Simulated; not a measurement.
# Sc_Si (−2) in a 72-atom cell of SiO2 (P3_121), part 2 of 2

Aim: the structure, spin and electronic states of Sc_Si in SiO2 (P3_121) with charge −2. The model is a cell of 72 host atoms with 1 Si taken out and 1 Sc put in.

Plane-wave PAW DFT, r2SCAN; relaxation and single points of a defect supercell at fixed charge in a uniform background.

So far: The structure; Relaxation, r2SCAN.

## 3. Single point on the relaxed structure

Level of this step: plane-wave PAW DFT, r2SCAN; single point of a charged defect supercell on the structure relaxed with r2SCAN; PAW set soft_1.

Defect states can disperse in a cell of this size, so the energy is taken again at a 2×2×2 shifted mesh, on the relaxed structure. This run also reports how far each state near the gap is spread, and the spin density at the nuclei.

The sampling is now a 2×2×2 shifted mesh.

qm2_M1.point/input.yaml reads:

```yaml
crystal:
  checkpoint: "../qm2_M1.relax.run"
  host: checkpoint
total_charge: -2
basis:
  ecutwfc: 500
  xc_grid: 2
hamiltonian:
  xc: r2scan
  pseudopotentials: { kind: paw, paw: { folder: soft_1 } }
kpoints:
  mp_grid: { grid: [2, 2, 2], shift: [0.5, 0.5, 0.5] }
magnetization:
  spin_polarized: true
  initial_magnetization: 1
  spin_locking: { lock_magnetization: hard }
scf:
  occupations: { method: fermi_dirac, width: 0.01 }
  max_iter: 80
output:
  forces: true
  eigenvalues: true
  charged_corrections:
    epsilon: [2.49, 2.49, 2.52]
    static_epsilon: [4.64, 4.64, 4.86]
    defect_position: [0.265514, 0.265514, 0.5]
  eigenstates: { localisation: true }
  populations: true
  efg: {}
  band_densities: [{ bands: [v1, v1] }, { bands: [c1, c1] }]
  write_density: true
  write_potential: true
  volumetric_format: npy
checkpoint:
  read: "../qm2_M1.relax.run"
  write: "../qm2_M1.point.run"
  compress: false
  write_wavefunctions: false
  write_every: 100000
```

The run is started by

```sh
dft run input.yaml --threads 4 --pin off --max-ram 7536MiB --backend cpu --events-out ev --progress --plain --runs-dir out
```

Numbers of over 12 decimals in the logs are rounded to 6 here.

Output:

```text
[...]
crystal.checkpoint: the structure is that of <dir>, a `relax` run, at its step 9: its result, under r2scan at a charge of -2 e; 72 atoms read, 1 with a starting moment; crystal.structure_sha256 for this input is
[...]
Crystal: 72 atoms, lattice volume = 908.797 Å³
Basis set: ecut = 500 eV, 23025 PW (Γ), exchange–correlation on 144×144×160 points (8 copies of the dense FFT grid, shifted against one another)
Bands: 269, of which v1, the nominal top of the filled ones, is band 197 counted from 1 (196 counted from 0)
Symmetry: 1 space group operations
[...]
k-points: 4 of 8 (time reversal used)
[...]
Stability of the state it starts from, as read at its close in the collinear treatment: not read, because the mixer in use, unlike msr1, does not test its closes by its own steps (another_mixer); its run was given moments
Starting moments: Σ|m| = 1 μB on 1 of 72 sites; this step starts from the density that it was given
[...]
SCF iter   9: F=-44209.422298 eV  HF=-44209.422298 eV  |F-HF|=1.01e-8  |Δ(HF+E_count)|=   1.66e-8  Δρ=6.28e-7 (↑6.28e-7 ↓5.20e-7)  dr2=1.04e-8  dr2_τ=1.03e-10  dr2_m=3.20e-10  M=1.000 μB ∫|m|=1.026 μB  ethr=1.01e-11  ⟨swp⟩=8.5  Hψ=12099  notcnv=0
SCF 1 converged in 9 iterations: F = -44209.422298 eV  dr2 = 1.04e-8
[...]
this state was not tested for a lower state beside it, because the mixer in use, unlike msr1, does not test its closes by its own steps (another_mixer; see scf.mixing.algorithm and scf.lower_state_search)
SCF converged after 9 iterations
Magnetization: 1.0000 μB (197.0000 up, 196.0000 down)
Absolute magnetization: 1.0262 μB (∫|ρ↑−ρ↓|, with the PAW one-centre terms)
[...]
Per-site moments (μB) at R_I (Å): [(0.00188487, 0.665943), (0.000955036, 0.650415), (0.00163636, 0.664876), [... 69 left out ...]
Free energy (F): -44209.422298 eV
[...]
Internal energy: -44209.422298 eV  (E = F + TS)
E sigma→0 (E₀):  -44209.422298 eV
Fermi energy:    9.267030 (↑ 9.691974, ↓ 5.873639) eV
[...]
--- Forces (eV/Å), atoms counted from 1 ---
  atom   1  Si     0.00037828    -0.00791787    -0.00105447
  atom   2  Si     0.00569516     0.01084425    -0.00022499
  [... 1 atom left out ...]
  atom   4  O     -0.00707878    -0.00191809     0.00186558
  [... 4 atoms left out ...]
  atom   9  O      0.00233382     0.01935531     0.00130378
  atom  10  Sc     0.02641128    -0.00701244     0.02963149
  [... 1 atom left out ...]
  atom  12  Si     0.00359307     0.00589601    -0.00041401
  [... 1 atom left out ...]
  atom  14  O     -0.00271451     0.00376527    -0.00988975
  [... 1 atom left out ...]
  atom  16  O     -0.01740523     0.00164027    -0.02177969
  [... 13 atoms left out ...]
  atom  30  Si     0.00043013    -0.00981033    -0.00477391
  [... 1 atom left out ...]
  atom  32  O      0.00584352    -0.00324782     0.00042836
  [... 5 atoms left out ...]
  atom  38  Si    -0.01961543    -0.00868904     0.00470315
  [... 34 atoms left out ...]
  max |Σ_I F_I| component: 6.09e-4 eV/Å
--- PAW observables at the nuclei: V_zz in 10²¹ V/m², potentials from the cell's mean, atoms counted from 1 ---
  [... 2 lines on atoms farther from the defect left out ...]
  atom   2  Si V_zz =    -2.927882   η = 0.0904   by run symmetry: allowed
            electrostatic potential = -1354.862743 V   contact ρ = 12846.077723 e/Å³   contact ρ_s (e/Å³): all electrons +0.170014, valence +0.169334
  [... 2 lines on atoms farther from the defect left out ...]
  atom   4  O  V_zz =    +4.358278   η = 0.1749   by run symmetry: allowed
[...]
atom   9  O  V_zz =    +4.291190   η = 0.1407   by run symmetry: allowed
[...]
atom  10  Sc V_zz =    -1.658072   η = 0.7398   by run symmetry: allowed
[...]
atom  12  Si V_zz =    -2.940733   η = 0.0857   by run symmetry: allowed
[...]
atom  14  O  V_zz =    +4.296018   η = 0.1488   by run symmetry: allowed
[...]
atom  16  O  V_zz =    +4.379164   η = 0.1700   by run symmetry: allowed
[...]
atom  30  Si V_zz =    -2.599407   η = 0.4277   by run symmetry: allowed
[...]
atom  32  O  V_zz =    +8.729753   η = 0.2019   by run symmetry: allowed
[...]
atom  38  Si V_zz =    -2.595458   η = 0.4399   by run symmetry: allowed
[...]
F Makov-Payne    = n/a  (the rows are of the electrons' constant alone; dft place-levels tells what screens the charge)
[...]
--- Band table (eV; the first three rows and the last of 8) ---
[...]
[... further k-points left out ...]
--- Löwdin populations: 72 sites ---
  site symbol       q [e]    m [muB]
     0     Si      2.2326     0.0260
     1     Si      2.2755     0.0170
  [... 1 atom left out ...]
     3      O      6.7942     0.0032
  [... 4 atoms left out ...]
     8      O      6.7922     0.0032
     9     Sc      9.7967     0.0601
  [... 1 atom left out ...]
    11     Si      2.2749     0.0168
  [... 1 atom left out ...]
    13      O      6.7927     0.0032
  [... 1 atom left out ...]
    15      O      6.7947     0.0033
  [... 13 atoms left out ...]
    29     Si      2.2736     0.0172
  [... 1 atom left out ...]
    31      O      6.8026     0.0043
  [... 5 atoms left out ...]
    37     Si      2.2733     0.0172
  [... 34 atoms left out ...]
  spilling = 0.013542 (of n_electrons = 393.000000)
--- Band densities, each state counted as filled ---
  window                                       electrons  max residual (eV)  cut levels
  bands: [v1, v1]                    1.000000 + 1.000000             4.3e-4           0
  bands: [c1, c1]                    1.000000 + 1.000000             1.3e-4           0
```

Wall time 7.1 min (4 threads of Arm Neoverse V1, shared host); peak memory 6.2 GiB.

The column dr2 measures how far the density is from self-consistency, as an energy; F and HF (Harris–Foulkes) agree once it is small.

Under r2SCAN at a 2×2×2 shifted mesh the largest force component on this structure is 0.03 eV/Å.

From eigenstates.tsv, first k-point; energies on the run's zero. The participation number counts the atoms that a state is spread over, of 72; bands count from 0.

| spin | band | energy (eV) | occupation | participation | largest share on | share |
| --- | --- | --- | --- | --- | --- | --- |
| down | 190 | 2.200 | 1.00 | 11.4 | O16 | 0.18 |
| down | 191 | 2.288 | 1.00 | 10.4 | O4 | 0.17 |
| down | 192 | 2.305 | 1.00 | 10.8 | O14 | 0.16 |
| down | 193 | 2.465 | 1.00 | 7.9 | O14 | 0.25 |
| down | 194 | 2.486 | 1.00 | 7.0 | O9 | 0.28 |
| down | 195 | 2.657 | 1.00 | 6.3 | O16 | 0.26 |
| down | 196 | 9.516 | 0.00 | 65.7 | O61 | 0.02 |
| down | 197 | 9.955 | 0.00 | 1.9 | Sc10 | 0.72 |
| down | 198 | 10.040 | 0.00 | 1.8 | Sc10 | 0.74 |
| down | 199 | 10.226 | 0.00 | 48.9 | Sc10 | 0.07 |
| down | 200 | 10.266 | 0.00 | 47.3 | Sc10 | 0.06 |
| up | 191 | 2.279 | 1.00 | 10.4 | O4 | 0.17 |
| up | 192 | 2.296 | 1.00 | 10.8 | O14 | 0.16 |
| up | 193 | 2.457 | 1.00 | 7.9 | O14 | 0.25 |
| up | 194 | 2.477 | 1.00 | 7.0 | O9 | 0.28 |
| up | 195 | 2.649 | 1.00 | 6.3 | O16 | 0.26 |
| up | 196 | 9.453 | 1.00 | 65.3 | O61 | 0.02 |
| up | 197 | 9.933 | 0.00 | 2.0 | Sc10 | 0.70 |
| up | 198 | 10.026 | 0.00 | 1.8 | Sc10 | 0.73 |
| up | 199 | 10.171 | 0.00 | 51.2 | Sc10 | 0.06 |
| up | 200 | 10.210 | 0.00 | 43.2 | Sc10 | 0.08 |
| up | 201 | 10.360 | 0.00 | 52.8 | Sc10 | 0.07 |

Valence electrons by atom (Löwdin), nearest atoms first, with the excess over far atoms of the same element, which can also hold differences between inequivalent host sites (the log counts sites from 0):

| atom | distance from the centre (Å) | electrons | excess |
| --- | --- | --- | --- |
| Sc10 | 0.18 | 9.797 | - |
| O16 | 1.85 | 6.795 | -0.003 |
| O4 | 1.85 | 6.794 | -0.004 |
| O9 | 2.03 | 6.792 | -0.006 |
| O14 | 2.05 | 6.793 | -0.005 |
| Si12 | 3.09 | 2.275 | 0.039 |
| Si2 | 3.09 | 2.276 | 0.040 |
| Si38 | 3.25 | 2.273 | 0.038 |

The atoms' spheres hold 0.26 of the 1 μB, none over 0.01 μB.

Contact couplings A = (2/3) μ0 ge μB gN μN ρs / (2S h), for each element's most abundant magnetic isotope:

| atom | isotope | distance from the centre (Å) | contact spin density (e/Å³) | A (MHz) |
| --- | --- | --- | --- | --- |
| O59 | 17O | 6.37 | 0.653 | -58.7 |
| O72 | 17O | 6.38 | 0.650 | -58.4 |
| O61 | 17O | 5.82 | 0.637 | -57.2 |
| O67 | 17O | 5.83 | 0.634 | -56.9 |
| O60 | 17O | 5.87 | 0.588 | -52.8 |
| O71 | 17O | 5.87 | 0.578 | -51.9 |
| Si56 | 29Si | 4.36 | 0.384 | -50.5 |
| Si66 | 29Si | 4.36 | 0.377 | -49.7 |
| O69 | 17O | 5.74 | 0.548 | -49.2 |
| Si55 | 29Si | 7.27 | 0.371 | -48.9 |

Spin density in the ac plane at fractional y = 0.266, through the centre, with atoms of Si and O and Sc within 0.45 Å of it.

Ten even steps from '_' (-0.02 × 1e-2 e/Å³) to '@' (1.19 × 1e-2 e/Å³), each cell a mean:
```
______________________----______..______________..==--__
________::..________::%%**..__..____..__________--@@##..
________==--__________....____..____--::__________....__
__..________________________....____________....________
____....________......::::..______________..........::..
____......______..........__________..................__
__________________......____________................____
____________________________________................____
____________________________________..__________....____
____________________....__________....________........__
____....______..__....____________........__......______
____......____....________________....::..____..________
______..______..::______....__________....________--==..
________________________::--..____________________**%%::
__..__________________________________..____________..__
________________________________________________________
__________________..........__________________..........
________________..........__________________..........__
__________________......______________............______
________..__________....______________............______
______....__________....____________......____......____
............______......................................
..........::..__........____........::::::....::....____
__............____..__________......::::........________
```
Columns run along a (9.8 Å), rows up along c (10.8 Å). Atoms in or near the plane, at fractional coordinates: Si at (0.27, 0.00), Si at (0.00, 0.32), O at (0.48, 0.44), Sc at (0.28, 0.50), Si at (0.01, 0.83), O at (0.14, 0.89), O at (0.43, 0.94), Si at (0.77, 0.00), Si at (0.52, 0.33), O at (0.94, 0.44), Si at (0.78, 0.49), Si at (0.50, 0.83), O at (0.93, 0.94).

Valence density in the ac plane at fractional y = 0.266, through the centre, with atoms of Si and O and Sc within 0.45 Å of it. It is the smooth field of the valence electrons, not physical close to the nuclei.

Ten steps, logarithmic in the rise over the least value, from '0' (0.0 e/Å³) to '9' (7.0 e/Å³), each cell a mean:
```
3223454335788631234442357886
4345776435799743356654357997
4356886423577643467753235776
2245664211244422456542112444
3333321000112333333210001223
4432100000012455421000000123
4431000100012455421000000123
3321012221001344320000000012
1100012321000122110112210001
0000013332100000001123321000
0000036886311110001233332221
2100158998445532101222234554
5211248997567864212333246897
5323445664468875334554346898
4345665321246664346765334676
3345665310123432345654212344
3334443200012333333332100123
5432211000002355432110000124
5532100000001356531000000124
4321001110001244421000000023
2110012222100122211112210001
0000123332100000001233321000
0000123333221100001233322211
1001232223454310012322234553
```
Columns run along a (9.8 Å), rows up along c (10.8 Å). Atoms in or near the plane, at fractional coordinates: Si at (0.27, 0.00), Si at (0.00, 0.32), O at (0.48, 0.44), Sc at (0.28, 0.50), Si at (0.01, 0.83), O at (0.14, 0.89), O at (0.43, 0.94), Si at (0.77, 0.00), Si at (0.52, 0.33), O at (0.94, 0.44), Si at (0.78, 0.49), Si at (0.50, 0.83), O at (0.93, 0.94).

Electrostatic potential energy in the ac plane at fractional y = 0.266, through the centre, with atoms of Si and O and Sc within 0.45 Å of it. With pseudopotentials it is smooth inside the atoms' cores, unlike the true potential.

Ten even steps from '0' (-33 eV) to '9' (10 eV), each cell a mean:
```
9999741212312699998412112015
7786334346200377875443362003
1254116888743212552278887432
2115569999984010266799999840
1126899999985110379999999850
3368999999987544789999999875
8889999999999877899999999998
9999999999999999999999999999
9999999999999999999999999999
9999987778899999999987788999
9999863113789999998742137899
9999840000588899998513305778
8999851001662269998612303102
6889875336861047888653254001
3367557888986322365357888533
1026558999997212046579999851
1027899999987301058999999851
3368999999998743579999999875
7789999999999876799999999998
9999999999999998999999999999
9999999999999999999999999999
9999987678899999999877789999
9999862114799999998631147999
9999831431688999998314316789
```
Columns run along a (9.8 Å; values clipped at the 3rd and 97th percentile), rows up along c (10.8 Å). Atoms in or near the plane, at fractional coordinates: Si at (0.27, 0.00), Si at (0.00, 0.32), O at (0.48, 0.44), Sc at (0.28, 0.50), Si at (0.01, 0.83), O at (0.14, 0.89), O at (0.43, 0.94), Si at (0.77, 0.00), Si at (0.52, 0.33), O at (0.94, 0.44), Si at (0.78, 0.49), Si at (0.50, 0.83), O at (0.93, 0.94).

From the caveats of place-levels on the r2SCAN run of this state at a 2×2×2 shifted mesh, each cut to its opening words:

- charge −2 (1 μB): it parts from the run at its places by a charge that spreads by about 3.2 Å along one vector (1.9 Å or more is wide), by its potential at epsilon [2.49, 2.49, [...]
- charge −2 (1 μB): a band-filling correction moves a carrier to the host's band edge, which changes its energy by -1.434 eV
- charge −2 (1 μB): its alignment with the host at atomic sites is doubtful: the mean over the far sites moves by -0.1327 eV from their farther parts to their nearer, more than [...]
- charge −2 (1 μB): its displacements don't fall off away from the defect: farther atoms stand 0.081 Å off the host's places
- charge −2 (1 μB): its moments are held at its close (magnetization.spin_locking), by a field of 0.188 eV a Bohr magneton, and its energy and levels are of the state that this [...]
- charge −2 (1 μB): flagged: stability check not made

## 4. Summary of results

* charge: −2
* total moment: 1.00 μB, locked in the input
* energy gained in the first finished relaxation of this state as set up: 10.75 eV, from the randomly displaced start
* largest displacement from the ideal sites: 0.47 Å
* neighbours of Sc10: O 1.93, O 1.93, O 1.94, O 1.95, Si 3.17, Si 3.18, Si 3.20, Si 3.20 Å
* move of Sc10 off its site: 0.18 Å
* states at the filling edge: highest filled above lowest empty

In words: At charge −2 the cell relaxes by 10.75 eV from its start (a figure that depends in part on that start) in its first finished relaxation; after the last one (r2SCAN) atoms stand up to 0.47 Å from the ideal sites. place-levels (r2SCAN) holds charge −2 at 1 μB, and puts (−1/−2) at 6.65 eV (with band filling) above the valence top, with a gap of 6.60 eV. The energy fell by 10.748 eV from the randomly displaced start; against the sites as typed, O14 ends farthest off, by 0.47 Å, once the mean shift is taken out. Against a neutral run at the same places, place-levels reads the difference in charge as wide (3.23 Å where it is widest against the cell, wide from 1.88 Å); the carrier so read can be that of either run. Under r2SCAN at a 2×2×2 shifted mesh, the highest filled level lies above the lowest empty one, over k-points or spin channels, under a smearing of 0.01 eV. Under r2SCAN at a 2×2×2 shifted mesh, the place-levels run that reads this state adds a band-filling term of -1.43 eV, which it does where it finds carriers beyond a band edge of the host. Under r2SCAN the spin or a carrier reads as spread out; as far as it is, those hyperfine couplings shrink as the cell grows and aren't those of a centre alone. Keep in mind: r2SCAN makes the gap too small and tends to spread out bound carriers.

[Logs are printed without paths, hosts, clocks, repeated set-up lines and the standing remarks that a program may print on its own settings, such as how far it seeks lower states.]

[Hosts, paths, dates, database ids (printed as entryN), source tags and the programs' standing remarks are cut or masked in the printed files.]

[A defect's name tells the site on which it was built; relaxed atoms can leave that site.]

[For some hosts the program warned that the k-mesh of the response run may be too coarse for force constants and the static dielectric constant; such warnings are not shown here.]
